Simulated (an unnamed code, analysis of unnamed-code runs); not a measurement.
# Where V_Al puts its levels in the gap of AlP (F-43m)

Aim: at which Fermi levels does V_Al in AlP (F-43m) change its charge? The model is a cell of 64 host atoms with 1 Al taken out.

Program: the unnamed code. Level of theory: place-levels on PBE runs: charge-transition levels and formation energies with image-charge correction and potential alignment at the atomic sites. Results are calculated unless marked as measured.

### Step 1. The starting structure

The cell holds 63 atoms: 31 Al and 32 P. Its edges and angles: a = 11.014 Å, b = 11.014 Å, c = 11.014 Å, α = 90.0°, β = 90.0°, γ = 90.0°. It derives from AlP (space group F-43m). Nearest the centre at fractional (0.500, 0.500, 0.500): P8 at 2.38 Å, P31 at 2.38 Å, P53 at 2.38 Å, P46 at 2.38 Å, Al27 at 3.89 Å, Al28 at 3.89 Å, Al19 at 3.89 Å, Al12 at 3.89 Å.

Structure file:

```xyz
63
Lattice="11.0145 0.0000 0.0000 0.0000 0.0000 -11.0145 0.0000 11.0145 0.0000" Properties=species:S:1:pos:R:3 pbc="T T T"
Al    0.0000    0.0000    0.0000
Al    0.0000    2.7536   -2.7536
Al    2.7536    2.7536    0.0000
Al    2.7536    0.0000   -2.7536
P     1.3768    4.1304   -1.3768
P     1.3768    1.3768   -4.1304
P     4.1304    1.3768   -1.3768
P     4.1304    4.1304   -4.1304
Al    0.0000    5.5072    0.0000
Al    0.0000    8.2608   -2.7536
Al    2.7536    8.2608    0.0000
Al    2.7536    5.5072   -2.7536
P     1.3768    9.6376   -1.3768
P     1.3768    6.8840   -4.1304
P     4.1304    6.8840   -1.3768
P     4.1304    9.6376   -4.1304
Al    0.0000    0.0000   -5.5072
Al    0.0000    2.7536   -8.2608
Al    2.7536    2.7536   -5.5072
Al    2.7536    0.0000   -8.2608
P     1.3768    4.1304   -6.8840
P     1.3768    1.3768   -9.6376
P     4.1304    1.3768   -6.8840
P     4.1304    4.1304   -9.6376
Al    0.0000    5.5072   -5.5072
Al    0.0000    8.2608   -8.2608
Al    2.7536    8.2608   -5.5072
Al    2.7536    5.5072   -8.2608
P     1.3768    9.6376   -6.8840
P     1.3768    6.8840   -9.6376
P     4.1304    6.8840   -6.8840
P     4.1304    9.6376   -9.6376
Al    5.5072    0.0000    0.0000
Al    5.5072    2.7536   -2.7536
Al    8.2608    2.7536    0.0000
Al    8.2608    0.0000   -2.7536
P     6.8840    4.1304   -1.3768
P     6.8840    1.3768   -4.1304
P     9.6376    1.3768   -1.3768
P     9.6376    4.1304   -4.1304
Al    5.5072    5.5072    0.0000
Al    5.5072    8.2608   -2.7536
Al    8.2608    8.2608    0.0000
Al    8.2608    5.5072   -2.7536
P     6.8840    9.6376   -1.3768
P     6.8840    6.8840   -4.1304
P     9.6376    6.8840   -1.3768
P     9.6376    9.6376   -4.1304
Al    5.5072    0.0000   -5.5072
Al    5.5072    2.7536   -8.2608
Al    8.2608    2.7536   -5.5072
Al    8.2608    0.0000   -8.2608
P     6.8840    4.1304   -6.8840
P     6.8840    1.3768   -9.6376
P     9.6376    1.3768   -6.8840
P     9.6376    4.1304   -9.6376
Al    5.5072    8.2608   -8.2608
Al    8.2608    8.2608   -5.5072
Al    8.2608    5.5072   -8.2608
P     6.8840    9.6376   -6.8840
P     6.8840    6.8840   -9.6376
P     9.6376    6.8840   -6.8840
P     9.6376    9.6376   -9.6376
```

Screening for the image-charge correction: ε∞ = 8.12, ε0 = 10.38, from a response run on this crystal (DFPT, PBE) at that run's own cell.

The cell's shortest repeat is 11.0 Å.

### Step 2. Charge states

A transition level is the Fermi level at which two charge states cost the same, so each charge needs its own total energy, at its own relaxed structure.

Random displacements of about 0.05 Å break the site symmetry at the start, so that the relaxation can reach a distorted minimum if there is one. Forces are taken at the zone centre alone. The cell holds 1 electron more than the neutral one, with a uniform background that keeps it neutral on the whole. The moment is locked at 2 μB to get this spin state; other moments, where tried, are runs of their own.

The sampling was tested on the host first: at the k-points planned (1x1x1 Gamma-centred) its energy lies 0.050 eV an atom from the dense-mesh value, so the final energies take a denser sampling.

One state's input; the others differ in charge, spin, start and seed, and in occupations where the table says so.

File qm1_M2.relax_smeared/input.yaml:

```yaml
crystal:
  lattice:
    - [5.50722538, 0.0, 0.0]
    - [0.0, 0.0, -5.50722538]
    - [0.0, 5.50722538, 0.0]
  atoms:
    - { symbol: Al, position: [0.0, 0.0, 0.0] }
    - { symbol: Al, position: [0.0, 0.5, 0.5] }
    - { symbol: Al, position: [0.5, 0.0, 0.5] }
    - { symbol: Al, position: [0.5, 0.5, 0.0] }
    - { symbol: P, position: [0.25, 0.25, 0.75] }
    - { symbol: P, position: [0.25, 0.75, 0.25] }
    - { symbol: P, position: [0.75, 0.25, 0.25] }
    - { symbol: P, position: [0.75, 0.75, 0.75] }
  supercell: [2, 2, 2]
  defects: [{ vacancy: 56 }]
total_charge: -1
basis:
  ecutwfc: 420
  xc_grid: 2
hamiltonian:
  xc: pbe
kpoints:
  mp_grid: { grid: [1, 1, 1] }
magnetization:
  spin_polarized: true
  initial_magnetization: 2
  spin_locking: { lock_magnetization: hard }
scf:
  occupations: { method: fermi_dirac, width: 0.01 }
  max_iter: 100
output:
  forces: true
  charged_corrections: { epsilon: 8.12, static_epsilon: 10.38 }
relax:
  f_tol: 0.01
  max_steps: 80
  random_displacement: { amplitude: 0.05, seed: 2785 }
checkpoint:
  write: "../qm1_M2.relax_smeared.run"
  compress: false
  write_wavefunctions: true
  write_every: 100000
```

The run is started by

```bash
$ dft run input.yaml --threads 4 --pin off --max-ram 7536MiB --backend cpu --events-out ev --progress --plain --runs-dir out
```

Defect states can disperse in a cell of this size, so the energy is taken again at a 2×2×2 shifted mesh, on the relaxed structure.

The run of this state that the levels use, under PBE:

File qm1_M2.point/input.yaml:

```yaml
crystal:
  checkpoint: "../qm1_M2.relax_smeared.run"
  host: checkpoint
total_charge: -1
basis:
  ecutwfc: 420
  xc_grid: 2
hamiltonian:
  xc: pbe
kpoints:
  mp_grid: { grid: [2, 2, 2], shift: [0.5, 0.5, 0.5] }
magnetization:
  spin_polarized: true
  initial_magnetization: 2
  spin_locking: { lock_magnetization: hard }
scf:
  occupations: { method: fermi_dirac, width: 0.01 }
  max_iter: 100
output:
  forces: true
  eigenvalues: true
  charged_corrections:
    epsilon: 8.12
    static_epsilon: 10.38
    defect_position: [0.5, 0.5, 0.5]
  eigenstates: { localisation: true }
  populations: true
  efg: {}
  band_densities: [{ bands: [v1, v1] }, { bands: [c1, c1] }]
  write_density: true
  write_potential: true
  volumetric_format: npy
checkpoint:
  read: "../qm1_M2.relax_smeared.run"
  write: "../qm1_M2.point.run"
  compress: false
  write_wavefunctions: false
  write_every: 100000
```

Relaxations under PBE at the zone centre alone; times on 4 threads of Arm Neoverse V2, shared host:

```csv
charge,moment (μB),occupations,outcome,steps,largest displacement against the far atoms (Å),time
0,3,fermi-dirac,converged,5,0.06,44 s
−1,2,fermi-dirac,converged,13,0.13,2.4 min
−2,1,fermi-dirac,converged,6,0.09,73 s
```

Single points under PBE at a 2×2×2 shifted mesh; times on 4 threads of Arm Neoverse V2, shared host:

```csv
charge,moment (μB),occupations,outcome,time
0,3,fermi-dirac,converged,1.8 min
−1,2,fermi-dirac,converged,2.6 min
−2,1,fermi-dirac,converged,2.5 min
```

Distances (Å) from the ideal centre to the nearest atoms after relaxation with PBE:

```csv
charge,moment (μB),1.,2.,3.,4.,5.,6.
−2,1,P 2.31,P 2.32,P 2.33,P 2.33,Al 3.82,Al 3.82
−1,2,P 2.27,P 2.38,P 2.40,P 2.46,Al 3.80,Al 3.83
0,3,P 2.44,P 2.44,P 2.44,P 2.45,Al 3.88,Al 3.88
```

### Step 3. Placing the levels, PBE

A charged cell interacts with its images and the background, and its potential has another zero than the host's. place-levels removes the first by a point-charge model, screened by the static dielectric constant since the ions have relaxed around the charge, and the second by comparing potentials at atoms far from the defect.

The host is a run of the defect-free crystal in the same cutoffs, grids and k-points, so that basis and sampling errors cancel in part in the differences. Its band edges come from a run of the primitive cell that searches the zone for them. Chemical potentials are energies per atom of Al (fcc), run with the same functional and cutoff.

File levels.point.yaml:

```yaml
host:
  run: host.point.run
  levels_from: { run: edges.point.run }
states: [q0_M3.point.run, qm1_M2.point.run, qm2_M1.point.run]
geometry_from:
  q0_M3.point.run: q0_M3.relax_smeared.run
  qm1_M2.point.run: qm1_M2.relax_smeared.run
  qm2_M1.point.run: qm2_M1.relax_smeared.run
chemical_potentials:
  Al:
    energy: -537.508027
    dataset: <sha256 of the dataset>
epsilon: 8.12
static_epsilon: 10.38
vertical:
  - { from: qm1_M2.point.run, to: qm1_M2.point_neutral.run }
  - { from: qm2_M1.point.run, to: qm2_M1.point_neutral.run }
```

The run is started by

```bash
$ dft place-levels levels.point.yaml -- --threads 4 --pin off --max-ram 7536MiB
```

Numbers of over 12 decimals in the logs are rounded to 6 here.

Log:

```text
[... repeated set-up lines and file paths are left out, and long positions are rounded to six places ...]
(0/-1) 0.485 eV above the valence edge, 1.146 eV under the conduction edge
(-1/-2) 0.980 eV above the valence edge, 0.652 eV under the conduction edge
formation energy of charge 0: +5.149 eV with the Fermi level at the valence edge
formation energy of charge -1: +5.635 eV with the Fermi level at the valence edge
formation energy of charge -2: +6.615 eV with the Fermi level at the valence edge
vertical -1 to 0: no energy, since no alignment is typed
  the change from vertical[0].from (qm1_M2.point.run) to vertical[0].to (qm1_M2.point_neutral.run): by its potential at epsilon 8.12 it stands at 0.496 0.501 0.494, with an rms radius of about 3.9 Å (2.2 2.3 2.2 Å across the planes of the cell's vectors); [...]
vertical -2 to 0: no energy, since no alignment is typed
  the change from vertical[1].from (qm2_M1.point.run) to vertical[1].to (qm2_M1.point_neutral.run): by its potential at epsilon 8.12 it stands at 0.499 0.509 0.501, with an rms radius of about 4.1 Å (2.3 2.4 2.4 Å across the planes of the cell's vectors); [...]
  edges by pbe of host.levels_from (edges.point.run), its mesh sampled to repeats of 35.05 Å (the valence edge +0.144 eV and the conduction edge -0.456 eV from those of the host's own run), gap 1.632 eV; the host is sampled to repeats of 31.15 Å
  the defect's cells are sampled to repeats of 31.15 Å, like sampling
  charge 0: +0.000 eV for its dipole among its images, +0.000 omitted
  charge -1: -40874.2493 eV with its correction of +0.348 eV, at epsilon 10.38, aligned at sites: -0.1695 eV, mean over 35 atomic sites at or beyond 5.51 Å from the defect at [0.5000, 0.5000, 0.5000], with +0.000000 for the charge's moments and without [...]
  charge -2: -40868.4707 eV with its correction of +0.992 eV, at epsilon 10.38, aligned at sites: -0.1384 eV, mean over 35 atomic sites at or beyond 5.51 Å from the defect at [0.5000, 0.5000, 0.5000], with +0.000000 for the charge's moments and without [...]
  states[2] (qm2_M1.point.run): levels filled in part (TS 0.008 eV): its energy is of no whole electron's
  of states[1] (qm1_M2.point.run): it parts from the run at its places by a charge that spreads by about 2.3 Å along one vector (1.9 Å or more is wide), by its potential at epsilon 8.12, taken for that of held ions (one typed too small widens it), where the [...]
  of states[2] (qm2_M1.point.run): it parts from the run at its places by a charge that spreads by about 2.4 Å along one vector (1.9 Å or more is wide), by its potential at epsilon 8.12, taken for that of held ions (one typed too small widens it), where the [...]
  of vertical[0].from (qm1_M2.point.run): it parts from the run at its places by a charge that spreads by about 2.3 Å along one vector (1.9 Å or more is wide), by its potential at epsilon 8.12, taken for that of held ions (one typed too small widens it), [...]
  of vertical[0].to (qm1_M2.point_neutral.run): it set out from the moments of a save, which an earlier run chose (saved_moments_taken)
  vertical[1].from (qm2_M1.point.run): levels filled in part (TS 0.008 eV): its energy is of no whole electron's
  of vertical[1].from (qm2_M1.point.run): it parts from the run at its places by a charge that spreads by about 2.4 Å along one vector (1.9 Å or more is wide), by its potential at epsilon 8.12, taken for that of held ions (one typed too small widens it), [...]
```

Run time: 0.3 s. Hardware: 4 threads of Arm Neoverse V2, shared host.

Levels between the charges placed, in eV above the valence top:

```csv
,gap (eV),(0/−1),(−1/−2)
PBE,1.63,0.49,0.98
```

Corrections by state:

```csv
charge,moment (μB),image terms and alignment (eV),band filling (eV),ε used,"over the lowest of its charge, as the program ranks them, band filling apart (eV)"
0,3.0,0.000,-,-,0.000
−1,2.0,0.348,-,10.38,0.000
−2,1.0,0.992,-,10.38,0.000
```

The charged structures listed were also run neutral, and place-levels reads from each pair, by the potential or the spins, how wide the charge is by which they differ; that can be the carrier of either run.

```csv
charge,rms radius (Å),spread where it is widest against the cell (Å),wide from (Å),reading
−1,3.9,2.26,1.91,wide
−2,4.1,2.39,1.91,wide
```

The neutral runs of these pairs need not share the spin of the lowest neutral state, and very wide values only mean spread over the cell.

From the program's caveats on the states, each cut to its opening words:

- charge −1 (2 μB): it parts from the run at its places by a charge that spreads by about 2.3 Å along one vector (1.9 Å or more is wide), by its potential at epsilon 8.12, taken [...]
- charge −1 (2 μB): the host's ions (past the first shell or, of a walk that freed a part, those that it held) aren't shown at rest: they stand up to 0.113 Å off their sites, 1.99 [...]
- charge −2 (1 μB): it parts from the run at its places by a charge that spreads by about 2.4 Å along one vector (1.9 Å or more is wide), by its potential at epsilon 8.12, taken [...]

Chemical potentials of the elements' reference phases, run alike. Formation energy by charge state (elemental references; gap 1.63 eV):

```csv
charge,at valence top (eV),at conduction bottom (eV),correction included (eV)
0,5.15,5.15,0.00
−1,5.63,4.00,0.35
−2,6.61,3.35,0.99
```

(Fermi level (eV), lowest formation energy (eV)): (0.00, 5.15), (0.15, 5.15), (0.30, 5.15), (0.44, 5.15), (0.59, 5.04), (0.74, 4.89), (0.89, 4.74), (1.04, 4.54), (1.19, 4.24), (1.34, 3.94), (1.48, 3.65), (1.63, 3.35)

### Step 4. Effect of the sampling

The relaxations' own energies give the levels at their sampling, for comparison.

File levels.relax_mesh.yaml:

```yaml
host:
  run: host.relax.run
  levels_from: { run: edges.relax.run }
states: [q0_M3.relax_smeared.run, qm1_M2.relax_smeared.run, qm2_M1.relax_smeared.run]
chemical_potentials:
  Al:
    energy: -537.508027
    dataset: <sha256 of the dataset>
```

The run is started by

```bash
$ dft place-levels levels.relax_mesh.yaml -- --threads 4 --pin off --max-ram 7536MiB
```

Log:

```text
(0/-1) 0.848 eV above the valence edge, 0.784 eV under the conduction edge
(-1/-2) 1.165 eV above the valence edge, 0.467 eV under the conduction edge
formation energy of charge 0: +4.574 eV with the Fermi level at the valence edge
formation energy of charge -1: +5.422 eV with the Fermi level at the valence edge
formation energy of charge -2: +6.587 eV with the Fermi level at the valence edge
  edges by pbe of host.levels_from (edges.relax.run), its mesh sampled to repeats of 35.05 Å (the valence edge -0.040 eV and the conduction edge -0.013 eV from those of the host's own run), gap 1.632 eV; the host is sampled to repeats of 11.01 Å
[... the lines on each state left out ...]
```

Elapsed: 0.11 s, on 4 threads.

Levels between neighbouring charges, in eV above the valence top:

```csv
,gap (eV),(0/−1),(−1/−2)
the zone centre alone,1.63,0.85,1.17
a 2×2×2 shifted mesh,1.63,0.49,0.98
```

Going from the zone centre alone to a 2×2×2 shifted mesh moves the levels that carry no band-filling term by up to 0.36 eV and formation energies against the elements by up to 0.58 eV.

### Step 5. What a wrong or other choice does

In this try the input is made faulty on purpose, to show what that does.

A choice is tested by changing it alone.

levels.try0.yaml is levels.point.yaml with these lines changed:

```diff
-epsilon: 8.12
-static_epsilon: 10.38
+epsilon: 1.0001
+static_epsilon: 1.0001
```

The run is started by

```bash
$ dft place-levels levels.try0.yaml -- --threads 4 --pin off --max-ram 7536MiB
```

Log:

```text
(0/-1) 1.566 eV above the valence edge, 0.066 eV under the conduction edge
(-1/-2) 1.632 eV above the valence edge (+4.222 eV without the band-filling correction), 0.000 eV under the conduction edge
formation energy of charge 0: +5.149 eV with the Fermi level at the valence edge
formation energy of charge -1: +6.715 eV with the Fermi level at the valence edge
formation energy of charge -2: +8.347 eV with the Fermi level at the valence edge
vertical -1 to 0: no energy, since no alignment is typed
vertical -2 to 0: no energy, since no alignment is typed
[...]
[... the lines on each state left out ...]
```

It took 0.3 s on 4 threads of Arm Neoverse V2, shared host.

The change: no screening of the image charge.

Levels in eV above the valence top; the changed ones are not the defect's:

```csv
,gap (eV),(0/−1),(−1/−2)
changed,1.63,1.57,1.63
as set up,1.63,0.49,0.98
```

The largest shift is 1.08 eV, band-filling terms included.

### Step 6. Outcome

| Quantity | Value |
| --- | --- |
| gap of the host | 1.63 eV (PBE) |
| level (0/minus 1) | 0.49 eV above the valence top |
| level (minus 1/minus 2) | 0.98 eV above the valence top |
| lowest of the charges placed, just above the valence top (0.02 eV) | 0 |
| lowest of the charges placed, just below the conduction bottom (0.02 eV) | −2 |
| lowest formation energy at mid-gap of the charges run, elemental references | 4.82 eV |

Of the charges placed (−2, −1 and 0), the lowest changes at 0.49 eV (0/−1) and 0.98 eV (−1/−2) above the valence top, in a gap of 1.63 eV. Charges above 0 and below −2 were not placed, so these runs say nothing of levels that involve them. States placed: 0 at 3 μB; −1 at 2 μB; −2 at 1 μB. Other spin states or structures, where not listed, weren't placed. Going from the zone centre alone to a 2×2×2 shifted mesh moves the levels that carry no band-filling term by up to 0.36 eV and formation energies against the elements by up to 0.58 eV. Keep in mind: PBE makes the gap too small and tends to spread out bound carriers; force components of up to 0.26 eV/Å remain in a run at the final settings.

[Logs are printed without paths, hosts, clocks, repeated set-up lines and the standing remarks that a program may print on its own settings, such as how far it seeks lower states.]

[Hosts, paths, dates, database ids (printed as entryN), source tags and the programs' standing remarks are cut or masked in the printed files.]

[Where a table of states has a column of steps, it counts the stored structures, which are thinned; the runs took as many ionic steps or more.]

[A defect's name tells the site on which it was built; relaxed atoms can leave that site.]

[For some hosts the program warned that the k-mesh of the response run may be too coarse for force constants and the static dielectric constant; such warnings are not shown here.]
